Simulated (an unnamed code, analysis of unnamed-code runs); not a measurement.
# V_F (site 1) (0) in a 54-atom cell of Ba2ZnF6 (I4/mmm), part 2 of 2

How does the lattice of Ba2ZnF6 (I4/mmm) respond to V_F (site 1) at charge 0, and which states lie at the filling edge? The model is a cell of 54 host atoms with 1 F taken out.

unnamed code; plane-wave PAW DFT, PBEsol; relaxation and single points of a defect supercell.

So far: Starting point; Relaxation, PBEsol.

### Step 3. Single point

Level of this step: plane-wave PAW DFT, PBEsol; single point of a neutral defect supercell on the structure relaxed with PBEsol; PAW set soft_1 (unnamed code).

This run also reports how far each state near the gap is spread, and the spin density at the nuclei.

File q0_M1.point/input.yaml:

```yaml
crystal:
  checkpoint: "../q0_M1.relax_smeared.run"
  host: checkpoint
basis:
  ecutwfc: 420
  xc_grid: 2
hamiltonian:
  xc: pbesol
  pseudopotentials: { kind: paw, paw: { folder: soft_1 }, xc_functional: pbe }
kpoints:
  mp_grid: { grid: [1, 1, 1] }
magnetization:
  spin_polarized: true
  initial_magnetization: 1
  spin_locking: { lock_magnetization: hard }
scf:
  occupations: { method: fermi_dirac, width: 0.01 }
  max_iter: 60
output:
  forces: true
  eigenvalues: true
  charged_corrections:
    epsilon: [2.72, 2.72, 2.66]
    static_epsilon: [22.51, 22.51, 20.31]
    defect_position: [0.374047, 0.415912, 0.497908]
  eigenstates: { localisation: true }
  populations: true
  efg: {}
  band_densities: [{ bands: [v1, v1] }, { bands: [c1, c1] }]
  write_density: true
  write_potential: true
  volumetric_format: npy
  elf: true
checkpoint:
  read: "../q0_M1.relax_smeared.run"
  write: "../q0_M1.point.run"
  compress: false
  write_wavefunctions: false
  write_every: 100000
```

The run is started by

```sh
$ dft run input.yaml --threads 4 --pin off --max-ram 11304MiB --backend cpu --events-out ev --progress --plain --runs-dir out
```

Numbers of over 12 decimals in the logs are rounded to 6 here.

Output:

```text
[...]
crystal.checkpoint: the structure is that of <dir>, a `relax` run, at its step 13: its result, under pbesol at a charge of 0 e; 53 atoms read, 0 with a starting moment; crystal.structure_sha256 for this input is
Ba: output.efg is read without spin–orbit coupling, which moves field gradients at and beside such atoms by some per cent and up to a factor of two; PAW files take it under magnetization.noncollinear and magnetization.spin_orbit
[...]
Crystal: 53 atoms, lattice volume = 802.430 Å³
Basis set: ecut = 420 eV, 15695 PW (Γ), exchange–correlation on 120×180×120 points (8 copies of the dense FFT grid, shifted against one another)
Bands: 272, of which v1, the nominal top of the filled ones, is band 219 counted from 1 (218 counted from 0)
Symmetry: 1 space group operations
[...]
k-points: 1
[...]
Stability of the state it starts from, as read at its close in the collinear treatment: not read negative (Ritz values of 1 − χ₀K, real part plus size of imaginary part, from 1.1 to 1.5, by its mixing steps under no symmetry); [...]
Starting moments: Σ|m| = 1 μB on 53 of 53 sites; this step starts from the density that it was given
[...]
SCF iter   1: F=—  HF=-118132.226625 eV  |F-HF|=—  |Δ(HF+E_count)|=         —  Δρ=1.16e-6 (↑1.15e-6 ↓1.16e-6)  dr2=2.37e-8  dr2_m=1.37e-11  M=1.000 μB ∫|m|=1.053 μB  β_m=0.30  ethr=1.72e-11  ⟨swp⟩=5.0  Hψ=1352  notcnv=0
[...]
SCF iter   2: F=-118132.226625 eV  HF=-118132.226625 eV  |F-HF|=2.10e-9  |Δ(HF+E_count)|=   4.92e-9  Δρ=5.48e-7 (↑5.39e-7 ↓5.48e-7)  dr2=6.97e-9  dr2_m=7.36e-12  M=1.000 μB ∫|m|=1.053 μB  ethr=5.43e-12  ⟨swp⟩=6.5  Hψ=2548  notcnv=0
SCF 1 converged in 2 iterations: F = -118132.226625 eV  dr2 = 6.97e-9
[...]
SCF converged after 2 iterations
[...]
Magnetization: 1.0000 μB (219.0000 up, 218.0000 down)
Absolute magnetization: 1.0698 μB (∫|ρ↑−ρ↓|, with the PAW one-centre terms)
[...]
Per-site moments (μB) at R_I (Å): [(0.00415537, 1.058057), (0.00185682, 1.048446), (0.015687, 0.811889), [... 50 left out ...]
Free energy (F): -118132.226625 eV
[...]
Internal energy: -118132.226625 eV  (E = F + TS)
E sigma→0 (E₀):  -118132.226625 eV
Fermi energy:    10.124640 (↑ 10.673711, ↓ 7.848571) eV
[...]
--- Forces (eV/Å), atoms counted from 1 ---
  atom   1  Ba     0.00291824     0.00190184     0.00212614
  atom   2  Ba     0.00040381    -0.00343061    -0.00221846
  [... 1 atom left out ...]
  atom   4  F     -0.00096097    -0.00045483     0.00046491
  [... 5 atoms left out ...]
  atom  10  Ba    -0.00078036    -0.00138418     0.00278421
  atom  11  Ba     0.00157152    -0.00247312    -0.00182078
  [... 1 atom left out ...]
  atom  13  F     -0.00004660     0.00044173     0.00004149
  atom  14  F     -0.00023142    -0.00014327    -0.00051527
  [... 18 atoms left out ...]
  atom  33  F     -0.00169099    -0.00056077    -0.00087076
  [... 3 atoms left out ...]
  atom  37  Ba     0.00433781     0.00118941    -0.00043220
  [... 2 atoms left out ...]
  atom  40  F     -0.00047044     0.00000081    -0.00087737
  [... 1 atom left out ...]
  atom  42  F     -0.00016626    -0.00033685    -0.00087267
  [... 11 atoms left out ...]
  max |Σ_I F_I| component: 2.26e-5 eV/Å
--- PAW observables at the nuclei: V_zz in 10²¹ V/m², potentials from the cell's mean, atoms counted from 1 ---
  atom   1  Ba V_zz =    +7.539687   η = 0.6369   by run symmetry: allowed
            electrostatic potential = -9624.692587 V   contact ρ = 2226492.455000 e/Å³   contact ρ_s (e/Å³): all electrons +2.909647, valence +2.893555
  [... 4 lines on atoms farther from the defect left out ...]
  atom   4  F  V_zz =    +5.901376   η = 0.1409   by run symmetry: allowed
[...]
atom  10  Ba V_zz =    +6.843227   η = 0.8730   by run symmetry: allowed
[...]
atom  11  Ba V_zz =   +11.841670   η = 0.2363   by run symmetry: allowed
[...]
atom  13  F  V_zz =    +5.299794   η = 0.2112   by run symmetry: allowed
[...]
atom  14  F  V_zz =    +6.083102   η = 0.1044   by run symmetry: allowed
[...]
atom  33  F  V_zz =    -1.065753   η = 0.6629   by run symmetry: allowed
[...]
atom  37  Ba V_zz =   +13.270149   η = 0.3745   by run symmetry: allowed
[...]
atom  40  F  V_zz =    +5.843356   η = 0.2674   by run symmetry: allowed
[...]
atom  42  F  V_zz =    -1.359730   η = 0.7884   by run symmetry: allowed
[...]
--- Band table (eV) ---
[...]
--- Löwdin populations: 53 sites ---
  site symbol       q [e]    m [muB]
     0     Ba      8.2651     0.0523
     1     Ba      8.2406     0.0208
  [... 1 atom left out ...]
     3      F      7.7471     0.0066
  [... 5 atoms left out ...]
     9     Ba      8.2671     0.0551
    10     Ba      8.2703     0.0617
  [... 1 atom left out ...]
    12      F      7.7441     0.0086
    13      F      7.7455     0.0076
  [... 18 atoms left out ...]
    32      F      7.7782     0.0025
  [... 3 atoms left out ...]
    36     Ba      8.2709     0.0602
  [... 2 atoms left out ...]
    39      F      7.7451     0.0086
  [... 1 atom left out ...]
    41      F      7.7779     0.0025
  [... 11 atoms left out ...]
  spilling = 0.007968 (of n_electrons = 437.000000)
--- Band densities, each state counted as filled ---
  window                                       electrons  max residual (eV)  cut levels
  bands: [v1, v1]                    1.000000 + 1.000000             2.5e-5           0
  bands: [c1, c1]                    1.000000 + 1.000000             2.5e-5           0
```

Wall time 18 s (4 threads of Arm Neoverse V1, shared host); peak memory 1.5 GiB; 66 s of CPU time.

States next to the filling edge at the first k-point, on the run's own zero (eigenstates.tsv). The participation number counts the atoms that a state is spread over, of 53; bands count from 0.

```tsv
spin	band	energy (eV)	occupation	participation	largest share on	share
down	212	5.037	1.00	12.4	Zn29	0.14
down	213	5.172	1.00	17.4	Zn12	0.12
down	214	5.235	1.00	16.3	Zn47	0.12
down	215	5.299	1.00	8.5	Zn38	0.19
down	216	5.401	1.00	8.0	Zn29	0.21
down	217	5.506	1.00	8.0	Zn47	0.20
down	218	10.191	0.00	36.7	Zn12	0.06
down	219	11.515	0.00	28.2	Ba37	0.09
down	220	11.655	0.00	27.8	Zn3	0.08
down	221	11.873	0.00	30.5	Ba11	0.08
down	222	12.275	0.00	29.6	Zn12	0.08
up	213	5.157	1.00	17.6	Zn12	0.12
up	214	5.221	1.00	16.3	Zn47	0.12
up	215	5.285	1.00	8.5	Zn38	0.19
up	216	5.386	1.00	8.0	Zn29	0.21
up	217	5.492	1.00	8.0	Zn47	0.20
up	218	10.059	1.00	36.9	Zn12	0.06
up	219	11.289	0.00	22.0	Ba37	0.11
up	220	11.569	0.00	26.2	Zn3	0.08
up	221	11.742	0.00	34.7	Zn20	0.07
up	222	12.205	0.00	28.1	Zn12	0.08
up	223	12.357	0.00	40.8	F32	0.05
```

Under PBEsol at the zone centre alone, the highest filled state is spin up, spread over 37 of 53 atoms, and the lowest empty one, 0.13 eV above it, is spin down, spread over 37 of 53 atoms.

Löwdin populations of the atoms near the centre, and their excess over far atoms of the same element, which can also hold differences between inequivalent host sites (the log counts sites from 0):

```tsv
atom	distance from the centre (Å)	electrons	excess
F14	2.48	7.745	-0.003
F4	2.52	7.747	-0.002
F40	2.54	7.745	-0.004
Ba37	2.65	8.271	0.032
Ba11	2.66	8.270	0.031
Ba1	2.76	8.265	0.026
F13	2.76	7.744	-0.005
Ba10	2.76	8.267	0.028
```

The atoms' spheres hold 0.26 of the 1 μB, none over 0.03 μB.

Isotropic hyperfine couplings from the contact spin densities (Fermi contact term with core polarisation, no dipolar part), the largest:

```tsv
atom	isotope	distance from the centre (Å)	contact spin density (e/Å³)	A (MHz)
F41	19F	5.07	1.03	640.0
F17	19F	5.32	0.823	513.0
F44	19F	4.38	0.784	488.9
F23	19F	4.97	0.757	471.7
F9	19F	5.08	0.715	445.6
F35	19F	4.66	0.705	439.5
F15	19F	4.39	0.687	428.3
F50	19F	4.98	0.662	412.6
F6	19F	5.39	0.639	398.4
F53	19F	5.45	0.626	390.4
```

Spin density in the bc plane at fractional x = 0.374, through the centre, with atoms of Ba and F within 0.45 Å of it.

Values in units of 1e-2 e/Å³, 12 rows by 16 columns, each cell a mean:
```
0.1 0.3 0.3 0.3 0.2 0.1 0.3 0.5 0.5 0.3 0.2 0.2 0.2 0.3 0.3 0.1
0.1 0.1 0.1 0.2 0.1 0.1 0.1 0.1 0.1 0.1 0.1 0.2 0.1 0.1 0.1 0.1
0.0 0.1 0.1 0.1 0.1 0.1 0.0 0.0 0.0 0.1 0.0 0.1 0.1 0.1 0.0 0.0
0.0 0.1 0.1 0.0 0.1 0.1 0.2 0.3 0.1 0.2 0.1 0.0 0.1 0.0 0.0 0.1
0.0 0.0 0.0 0.0 0.0 0.4 0.6 0.7 0.5 0.1 0.0 0.0 0.0 0.0 0.0 0.0
0.0 0.0 0.0 0.0 0.3 0.7 1.0 1.0 0.6 0.2 0.0 0.0 0.0 0.0 0.0 0.0
0.0 0.0 0.0 0.1 0.3 0.7 1.1 0.9 0.5 0.2 0.0 0.0 0.0 0.0 0.1 0.0
0.0 0.0 0.1 0.1 0.2 0.5 0.8 0.6 0.3 0.1 0.1 0.0 0.0 0.1 0.1 0.0
0.0 0.1 0.1 0.0 0.0 0.2 0.3 0.2 0.0 0.0 0.1 0.1 0.0 0.0 0.0 0.0
0.0 0.1 0.2 0.1 0.0 0.1 0.1 0.0 0.0 0.1 0.2 0.1 0.0 0.1 0.1 0.1
0.0 0.2 0.5 0.4 0.2 0.1 0.2 0.3 0.4 0.4 0.2 0.1 0.2 0.3 0.3 0.1
0.0 0.3 0.6 0.5 0.2 0.1 0.3 0.6 0.7 0.5 0.2 0.2 0.3 0.4 0.4 0.1
```
Columns run along b (12.3 Å), rows up along c (8.4 Å). Atoms in or near the plane, at fractional coordinates: Ba at (0.27, 0.71), F at (0.08, 0.49), Ba at (0.63, 0.71), Ba at (0.95, 0.69), F at (0.74, 0.50).

ELF in the bc plane at fractional x = 0.374, through the centre, with atoms of Ba and F within 0.45 Å of it. It is the smooth field of the valence electrons, not physical close to the nuclei.

Values, 12 rows by 16 columns, each cell a mean:
```
0.21 0.05 0.11 0.17 0.05 0.08 0.04 0.08 0.08 0.04 0.05 0.05 0.21 0.13 0.05 0.18
0.09 0.04 0.05 0.08 0.27 0.24 0.05 0.14 0.08 0.15 0.36 0.13 0.07 0.05 0.06 0.19
0.55 0.07 0.06 0.56 0.79 0.76 0.16 0.43 0.19 0.70 0.83 0.57 0.04 0.07 0.56 0.83
0.70 0.06 0.17 0.78 0.38 0.76 0.15 0.20 0.35 0.71 0.61 0.59 0.04 0.27 0.76 0.53
0.39 0.36 0.23 0.70 0.82 0.60 0.05 0.04 0.44 0.84 0.70 0.31 0.42 0.28 0.80 0.76
0.48 0.72 0.55 0.18 0.31 0.10 0.08 0.06 0.12 0.28 0.21 0.68 0.74 0.28 0.44 0.35
0.67 0.73 0.48 0.03 0.03 0.04 0.08 0.06 0.02 0.01 0.29 0.75 0.70 0.16 0.03 0.06
0.25 0.33 0.08 0.24 0.45 0.15 0.04 0.07 0.26 0.12 0.08 0.30 0.16 0.30 0.47 0.09
0.03 0.03 0.10 0.67 0.75 0.20 0.05 0.27 0.68 0.33 0.03 0.06 0.17 0.75 0.76 0.17
0.15 0.08 0.10 0.50 0.47 0.07 0.04 0.25 0.44 0.13 0.03 0.05 0.18 0.63 0.48 0.07
0.71 0.32 0.07 0.09 0.06 0.02 0.02 0.06 0.08 0.05 0.03 0.03 0.05 0.12 0.09 0.34
0.72 0.22 0.10 0.13 0.06 0.08 0.05 0.09 0.11 0.06 0.10 0.06 0.10 0.11 0.08 0.50
```
Columns run along b (12.3 Å), rows up along c (8.4 Å). Atoms in or near the plane, at fractional coordinates: Ba at (0.27, 0.71), F at (0.08, 0.49), Ba at (0.63, 0.71), Ba at (0.95, 0.69), F at (0.74, 0.50).

Electrostatic potential energy in the bc plane at fractional x = 0.374, through the centre, with atoms of Ba and F within 0.45 Å of it. With pseudopotentials it is smooth inside the atoms' cores, unlike the true potential.

Ten even steps from '0' (-37 eV) to '9' (13 eV), each cell a mean:
```
99999889999999999899999999998899999
99999999999999999999999999999999999
99999999998999999999998899999999999
89999999877789999999887788999999888
78999998633468999998743468999998755
47899986200158999997400047999986311
37899973000058999985100047999872000
37999873000268999985100158999861000
68999975213689999986423589999862002
89868987667899999988767898679875446
97213898888999999999889982027988788
94002899999999999999999960028999999
95226999999999999999999972269999999
99789999999999999999999998899999999
99999999999999999999999999999999999
99999999879999999999999999999856999
99999999558999999989999999999524999
99999999679999999999999999999547999
99999999999999999999999999999889999
99999999999999999999999999999999999
67999888999999999999999999999889999
67999878999999999889999999998778998
89998878999999998889999999998789999
```
Columns run along b (12.3 Å; values clipped at the 3rd and 97th percentile), rows up along c (8.4 Å). Atoms in or near the plane, at fractional coordinates: Ba at (0.27, 0.71), F at (0.08, 0.49), Ba at (0.63, 0.71), Ba at (0.95, 0.69), F at (0.74, 0.50).

From the caveats of place-levels on the PBEsol run of this state at the zone centre alone, each cut to its opening words:

- charge 0 (1 μB): its only k-point is the zone centre, where a defect's energies can be off by tenths of an eV or more
- charge 0 (1 μB): its displacements don't fall off away from the defect: farther atoms stand 0.055 Å off the host's places

### Step 4. Results

| Item | Value |
| --- | --- |
| charge | 0 |
| total moment | 1.00 μB, locked in the input |
| energy gained in the first finished relaxation of this state as set up | 0.72 eV, from the randomly displaced start |
| largest displacement from the ideal sites | 0.73 Å |
| atoms nearest to the centre | F 2.48, F 2.52, F 2.54, Ba 2.65, Ba 2.66, Ba 2.76, F 2.76, Ba 2.76, F 2.79 Å |
| highest filled state at the first k-point | spin up, spread over 37 of 53 atoms |
| lowest empty state at the first k-point | 0.13 eV above it, spin down, spread over 37 of 53 atoms |

What this shows: At charge 0 the cell relaxes by 0.72 eV from its start (a figure that depends in part on that start) in its first finished relaxation; after the last one (PBEsol) atoms stand up to 0.73 Å from the ideal sites; at the first k-point the highest filled state is spread over 37 of 53 atoms and the lowest empty one lies 0.13 eV above it. place-levels (PBEsol) holds charge 0 at 1 μB, and puts (+1/0) at 4.57 eV above the valence top, with a gap of 4.88 eV. The energy fell by 0.716 eV from the randomly displaced start; against the sites as typed, F17 ends farthest off, by 0.73 Å, once the mean shift is taken out. Atoms in the farther half of the cell moved by 0.11 Å (median): the host may distort by itself, the coarse k-points may move its atoms, or the cell is too small for the defect's strain, so these moves and energies may not be those of an isolated defect. Under PBEsol the spin or a carrier reads as spread out; as far as it is, those hyperfine couplings shrink as the cell grows and aren't those of a centre alone. Limits: sampling at the zone centre alone can move energies of charged and open-shell states by tenths of an eV or more in cells of this size; the images are only 8.2 Å apart; PBEsol makes the gap too small and tends to spread out bound carriers; spin–orbit coupling, which can matter with heavy atoms, is left out.

[Logs are printed without paths, hosts, clocks, repeated set-up lines and the standing remarks that a program may print on its own settings, such as how far it seeks lower states.]

[Hosts, paths, dates, database ids (printed as entryN), source tags and the programs' standing remarks are cut or masked in the printed files.]

[A defect's name tells the site on which it was built; relaxed atoms can leave that site.]

[For some hosts the program warned that the k-mesh of the response run may be too coarse for force constants and the static dielectric constant; such warnings are not shown here.]
